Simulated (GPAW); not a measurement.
BaS3 (P-42_1m) has these S sites:
A. atom 3: 1 S at 2.07 Å, 2 Ba at 3.25 Å, 2 Ba at 3.38 Å, 2 S at 3.43 to 3.50 Å and 5 S at 3.56 to 3.62 Å (12-fold, site symmetry m), then 2 S at 4.22 Å and 1 S at 4.29 Å
B. atom 5: 2 S at 2.07 Å (bent, 115°, site symmetry 2mm), then 2 S at 3.43 Å and 2 S at 3.56 Å

Their S K edges were computed (GPAW, LDA, full core hole (charged cell), 16-atom cell with 8.1 Å between holes, 4×4×4 k points, dipole transitions, Gaussian full width 0.9 eV up to 4 eV, rising linearly to 3.5 eV at 25 eV) and are given in random order.

On one photon-energy scale, from the lowest onset; each scaled to a mean of 1 over its first 20 eV.

```
E (eV)  spectrum 1  spectrum 2
 -2.00        0.00        0.00
 -1.25        0.00        0.00
 -0.50        0.00        0.63
  0.25        0.01        3.15
  1.00        0.97        0.75
  1.75        3.88        0.78
  2.50        3.69        0.43
  3.25        0.68        0.63
  4.00        0.59        1.36
  4.75        0.57        1.53
  5.50        1.07        1.18
  6.25        0.80        0.87
  7.00        0.48        0.88
  7.75        0.47        0.97
  8.50        0.58        0.95
  9.25        0.73        0.90
 10.00        0.93        0.87
 10.75        1.03        0.89
 11.50        0.90        0.89
 12.25        0.76        0.87
 13.00        0.73        0.86
 13.75        0.76        0.85
 14.50        0.80        0.85
 15.25        0.84        0.89
 16.00        0.88        0.97
 16.75        0.91        1.05
 17.50        0.90        1.09
 18.25        0.85        1.08
 19.00        0.81        1.04
 19.75        0.79        0.98
 20.50        0.79        0.91
 21.25        0.80        0.86
 22.00        0.82        0.81
 22.75        0.85        0.78
 23.50        0.87        0.76
 24.25        0.86        0.76
 25.00        0.82        0.78
 25.75        0.77        0.82
 26.50        0.73        0.87
 27.25        0.72        0.91
 28.00        0.73        0.93
 28.75        0.76        0.92
 29.50        0.79        0.88
 30.25        0.80        0.83
```

Question: Which spectrum belongs to which site?

Spectrum 1 is B (onset at +1.32 eV, maxima 0.8 eV (4.63), 4.2 eV (1.07) and 9.4 eV (1.03) above its own zero). Spectrum 2 is A (onset at +0.00 eV, maxima 0.2 eV (3.19), 4.5 eV (1.59) and 17.8 eV (1.09) above its own zero).

Wall times of the underlying runs (GPAW, LDA, BaS3, cutoff 430 eV), all on 4 MPI ranks of Arm Neoverse V2, shared host:

| run | atoms | k-mesh | spectrum's k-mesh | empty bands | core hole | runs | wall time |
| --- | --- | --- | --- | --- | --- | --- | --- |
| SCF | 8 | 4×4×6 | – | – | – | 1 | 38 s |
| core-level spectrum | 16 | 3×3×3 | 4×4×4 | 244 | FCH | 2 | 15 to 16 min each |

[Banner, clock and machine lines of the logs are left out without a mark of their own.]

[Logs are printed without paths, hosts, clocks, repeated set-up lines and the standing remarks that a program may print on its own settings, such as how far it seeks lower states.]

[Hosts, paths, dates, database ids (printed as entryN), source tags and the programs' standing remarks are cut or masked in the printed files.]

[Lists of maxima count a maximum above −3 eV only where it reaches 4 % of the highest in the window and stands out from its surroundings by 2 % of it (1.5 % where it reaches 55 %); shoulders and weaker maxima are passed over, and of the rest the first, up to two pre-edge ones and the few strongest are named.]
